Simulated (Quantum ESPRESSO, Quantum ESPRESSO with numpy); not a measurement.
# Carriers in PbSe (Clausthalite), part 5 of 5

Wanted: the gap, valleys, effective masses and constant-relaxation-time transport of PbSe (Clausthalite).

Quantum ESPRESSO 7.5; DFT PBE, scalar-relativistic, plane waves, PseudoDojo norm-conserving pseudopotentials, table sr-pbe-0.4.1-standard.

So far. Step 3 (Ground state): The run ends at a pressure of 2.43 GPa. Step 7 (Curvature at the band edges): The refined gap is 0.296 eV, within a few meV of the value on the ground-state mesh. Spin–orbit coupling is left out, and with these heavy atoms it can move the edges and change the masses.

## (8) Transport from the interpolated bands

Boltzmann transport with one relaxation time: doping only moves the chemical potential, and τ drops out of the Seebeck and Hall coefficients.

This step: DFT PBE, scalar-relativistic, plane waves, PseudoDojo norm-conserving pseudopotentials, table sr-pbe-0.4.1-standard (Quantum ESPRESSO with numpy post-processing).

Numbers from this step:

* hole density-of-states mass at 300 K: 0.306 m_e, all valleys
* electron density-of-states mass at 300 K: 0.325 m_e, all valleys; rough where light
* gap used: 0.2959 eV

Rigid bands, constant relaxation time; rows that the mesh does not resolve are left out; x, y and z agree. Transport, by row, the first 40 of 46 rows:

```
T (K)  doping (cm^-3, + holes)  mu - E_VBM (eV)  S x (uV/K)  sigma/tau x (1/(Ω m s))  kappa_e/tau x (W/(m K s))  S² sigma/tau x (W/(m K² s))  R_H, B along z (cm³/C)  Lorenz number (1e-8 V²/K²)  conductivity mass (m_e)  minority/majority carriers  mean S with tau ~ 1/DOS (uV/K)
  300                 -1.00e21           0.8461       -26.6                  9.47e19                    6.94e14                      6.71e10                -0.00379                        2.44                    0.298                    2.60e-17                            -3.8
  300                 -3.00e20           0.6191       -40.9                  3.46e19                    2.53e14                      5.80e10                 -0.0167                        2.44                    0.245                    5.60e-13                           -11.3
  300                 -1.00e20           0.4831       -61.1                  1.39e19                    9.92e13                      5.20e10                 -0.0564                        2.37                    0.202                    3.30e-10                           -19.5
  300                 -3.00e19           0.3876      -103.1                  5.03e18                    3.33e13                      5.35e10                  -0.202                        2.21                    0.168                     4.40e-8                           -51.3
  300                 -3.00e18           0.2898      -257.3                  5.83e17                    3.37e12                      3.86e10                   -2.08                        1.93                    0.145                     1.90e-5                          -197.7
  300                 -1.00e18           0.2579      -347.2                  1.97e17                    1.14e12                      2.38e10                   -6.26                        1.93                    0.143                     2.00e-4                          -286.2
  300                 -1.00e17           0.1973      -512.2                  2.07e16                    3.74e11                       5.43e9                   -57.5                        6.02                    0.139                        0.02                          -450.9
  300                  1.00e17           0.0962       510.9                  2.21e16                    3.65e11                       5.78e9                    56.8                        5.49                     0.13                        0.02                             456
  300                  1.00e18           0.0355       342.2                  2.12e17                    1.21e12                      2.48e10                    6.12                        1.91                    0.133                     2.00e-4                           284.1
  300                  3.00e18           0.0034       252.4                  6.24e17                    3.59e12                      3.98e10                    2.03                        1.91                    0.135                     1.90e-5                           194.8
  300                  3.00e19          -0.0954       100.2                  5.26e18                    3.51e13                      5.29e10                   0.198                        2.22                    0.161                     4.10e-8                            40.8
  300                  1.00e20          -0.1881        63.1                  1.39e19                    1.04e14                      5.54e10                  0.0543                        2.49                    0.202                    3.50e-10                               7
  300                  3.00e20          -0.3015        59.3                  3.32e19                    2.77e14                      1.17e11                  0.0148                        2.78                    0.255                    1.40e-12                            -6.5
  300                  1.00e21          -0.4261        60.9                  9.88e19                    6.87e14                      3.67e11                 0.00366                        2.32                    0.285                    3.50e-15                            12.5
  600                 -1.00e21           0.8357       -53.6                  9.38e19                    1.38e15                      2.70e11                -0.00373                        2.46                    0.301                     1.50e-9                            -8.8
  600                 -3.00e20           0.6052       -80.5                  3.40e19                    4.89e14                      2.20e11                 -0.0166                         2.4                    0.249                     4.20e-7                           -23.5
  600                 -1.00e20           0.4627      -119.7                  1.33e19                    1.84e14                      1.90e11                 -0.0561                        2.31                    0.212                     2.00e-5                           -50.3
  600                 -3.00e19           0.3551      -185.9                  4.54e18                    6.04e13                      1.57e11                  -0.199                        2.22                    0.186                     5.30e-4                          -111.4
  600                 -1.00e19           0.2821      -259.3                  1.62e18                    2.63e13                      1.09e11                  -0.595                        2.71                    0.175                      0.0065                          -183.6
  600                 -3.00e18           0.2171      -292.8                  5.68e17                    2.66e13                      4.87e10                   -1.53                         7.8                        -                       0.071                          -223.1
  600                 -1.00e18            0.176      -179.5                  3.34e17                    3.83e13                      1.08e10                   -1.46                        19.1                        -                        0.34                          -135.9
  600                 -1.00e17           0.1504       -12.9                  2.93e17                    4.28e13                     48600000                   -0.13                        24.3                        -                        0.89                            -5.7
  600                  1.00e17           0.1444        30.9                  2.94e17                    4.28e13                       2.81e8                   0.266                        24.3                        -                        0.89                              28
  600                  1.00e18           0.1187       194.5                  3.38e17                    3.83e13                      1.28e10                    1.54                        18.8                        -                        0.34                           151.1
  600                  3.00e18           0.0777       301.8                  5.80e17                    2.74e13                      5.28e10                    1.53                        7.87                        -                       0.071                           223.3
  600                  1.00e19           0.0131       266.9                  1.65e18                    3.04e13                      1.18e11                   0.586                        3.06                    0.172                      0.0066                             176
  600                  3.00e19          -0.0584       197.3                  4.56e18                    7.34e13                      1.78e11                   0.195                        2.68                    0.185                     5.50e-4                           100.6
  600                  1.00e20          -0.1579       143.2                  1.30e19                    2.28e14                      2.66e11                  0.0535                        2.92                    0.217                     2.40e-5                            35.1
  600                  3.00e20          -0.2702       125.1                  3.26e19                    5.74e14                      5.11e11                  0.0148                        2.93                    0.259                     9.20e-7                             2.6
  600                  1.00e21          -0.4079        99.7                  9.43e19                    1.28e15                      9.37e11                 0.00346                        2.27                    0.299                     1.90e-8                               9
  900                 -1.00e21            0.818       -81.1                  9.23e19                    2.06e15                      6.08e11                 -0.0036                        2.48                    0.305                     1.00e-6                           -15.4
  900                 -3.00e20           0.5816      -118.9                  3.30e19                    7.15e14                      4.66e11                 -0.0162                        2.41                    0.256                     7.30e-5                             -41
  900                 -1.00e20           0.4285      -170.6                  1.25e19                    2.77e14                      3.65e11                 -0.0545                        2.45                    0.225                      0.0016                           -83.9
  900                 -3.00e19           0.3045      -229.5                  4.29e18                    1.53e14                      2.26e11                  -0.175                        3.96                    0.202                       0.025                          -143.5
  900                 -1.00e19           0.2226      -198.7                  2.01e18                    1.99e14                      7.94e10                  -0.293                          11                        -                        0.18                          -141.2
  900                 -3.00e18           0.1763       -77.6                  1.53e18                    2.47e14                       9.20e9                  -0.178                        17.9                        -                        0.57                           -71.9
  900                 -1.00e18           0.1613       -20.8                  1.47e18                    2.55e14                       6.35e8                 -0.0891                        19.2                        -                        0.83                           -37.4
  900                 -1.00e17           0.1545         6.5                  1.46e18                    2.57e14                     62200000                 -0.0442                        19.5                        -                        0.98                           -20.7
  900                  1.00e17            0.153        12.6                  1.46e18                    2.57e14                       2.34e8                  -0.034                        19.5                        -                        0.98                           -16.9
  900                  1.00e18           0.1462        40.1                  1.47e18                    2.57e14                       2.36e9                  0.0117                        19.5                        -                        0.83                             0.1
```

Mean of the diagonal. Table of Seebeck coefficient by p-type doping:

```
p-type doping (cm^-3)  300 K (μV/K)  600 K (μV/K)  900 K (μV/K)
               1.0e17           511          30.9          12.6
               1.0e18           342           194          40.1
               3.0e18           252           302          98.2
               1.0e19             -           267           228
               3.0e19           100           197           271
               1.0e20          63.1           143           223
               3.0e20          59.3           125           181
               1.0e21          60.9          99.7           135
```

The density of states has structure finer than the step of the table below, so its rows give means over 0.1 eV, whole bins alone (the curve runs from -1.5 to 1.78 eV). Peaks (eV: height): -0.82: 3.64.

Table of density of states by energy, zero at the valence-band maximum; means over each step:

```
energy (eV)  density of states (states/eV/cell)
       -1.4                                1.30
       -1.3                               0.898
       -1.2                                1.01
       -1.1                                1.14
       -1.0                                1.36
       -0.9                                1.89
       -0.8                                2.38
       -0.7                                1.15
       -0.6                               0.845
       -0.5                               0.689
       -0.4                               0.452
       -0.3                               0.142
       -0.2                              0.0645
       -0.1                              0.0290
        0.0                             0.00475
        0.1                                   0
        0.2                                   0
        0.3                             0.00620
        0.4                              0.0303
        0.5                              0.0640
        0.6                               0.104
        0.7                               0.153
        0.8                               0.218
        0.9                               0.294
        1.0                               0.394
        1.1                               0.562
        1.2                               0.716
        1.3                               0.825
        1.4                               0.935
        1.5                                1.05
        1.6                                1.11
        1.7                                1.20
```

The hot, lightly doped rows show conduction by both carriers. Its onset is set by the gap, which a semilocal level does not get right.

Settings: bands on 18×18×18 points, 1247 star functions (5 a point), sums on 108×108×108; no shift of the gap.

The thermal density-of-states mass of electrons, 0.33 mₑ, agrees with 0.30 mₑ from the curvature and the valley count.

## (9) Outcome

```
gap                     : 0.296 eV, direct
valence-band maximum    : L
conduction-band minimum : L
electron masses (mₑ)    : 0.116, 0.122, 0.122
electron valleys        : 4
hole masses (mₑ)        : 0.1, 0.1, 0.134
hole valleys            : 4
```

**Reading.** PbSe (Clausthalite) has a direct gap of 0.30 eV at this level, from L to L, with conductivity masses of 0.12 mₑ (from the curvature) for electrons and 0.11 mₑ for holes. The conduction valley is nearly isotropic. It turns non-parabolic quickly (1.3 per eV), so the mass rises with filling. At 1e20 cm⁻³ and 300 K the power factor over τ is about equal for electrons and holes. At low doping and high temperature, carriers excited across this gap cut the Seebeck coefficient and raise the Lorenz number. Semilocal functionals usually give gaps that are too small, and light masses that are too light along with them. Spin–orbit coupling is left out, which can shift and split bands of the heavier elements.

Comparison with the measured values:

| quantity | measured | PBE PseudoDojo norm-conserving, Quantum ESPRESSO |
| --- | --- | --- |
| band gap (least gap) (eV) | 0.24 | 0.30 (+0.06 eV) |

Measured values from pmc:9296461 (2022).

How well it matches: The band gap is off by +0.06 eV. An optical gap can lie under the band gap by the exciton's binding. Spin-orbit coupling, left out here, can change the gap with such heavy elements. Zero-point and thermal motion shift the measured gap.

Wall times in the study that this comes from, which may hold more runs than are used here (Quantum ESPRESSO's pw.x, PBE, PbSe, 2 atoms, cutoff 86 Ry), all on 4 MPI ranks of AMD EPYC 7R43 (Zen 3), shared host:

| run | k-mesh | dense mesh | runs | wall time |
| --- | --- | --- | --- | --- |
| SCF | 6×6×6 | – | 1 | 7.9 s |
| SCF | 10×10×10 | – | 1 | 26 s |
| states at fixed density | 18×18×18 | 18×18×18 | 1 | 48 s |
| bands at fixed density | – | – | 3 | 5.9 to 38 s each |

Each time is that of one step. Some steps read the files of earlier runs, which need not all be listed here.

[Launcher and loader lines and one remark on files are left out of these logs.]

[Logs are printed without paths, hosts, clocks, repeated set-up lines and the standing remarks that a program may print on its own settings, such as how far it seeks lower states.]

[Hosts, paths, dates, database ids (printed as entryN), source tags and the programs' standing remarks are cut or masked in the printed files.]
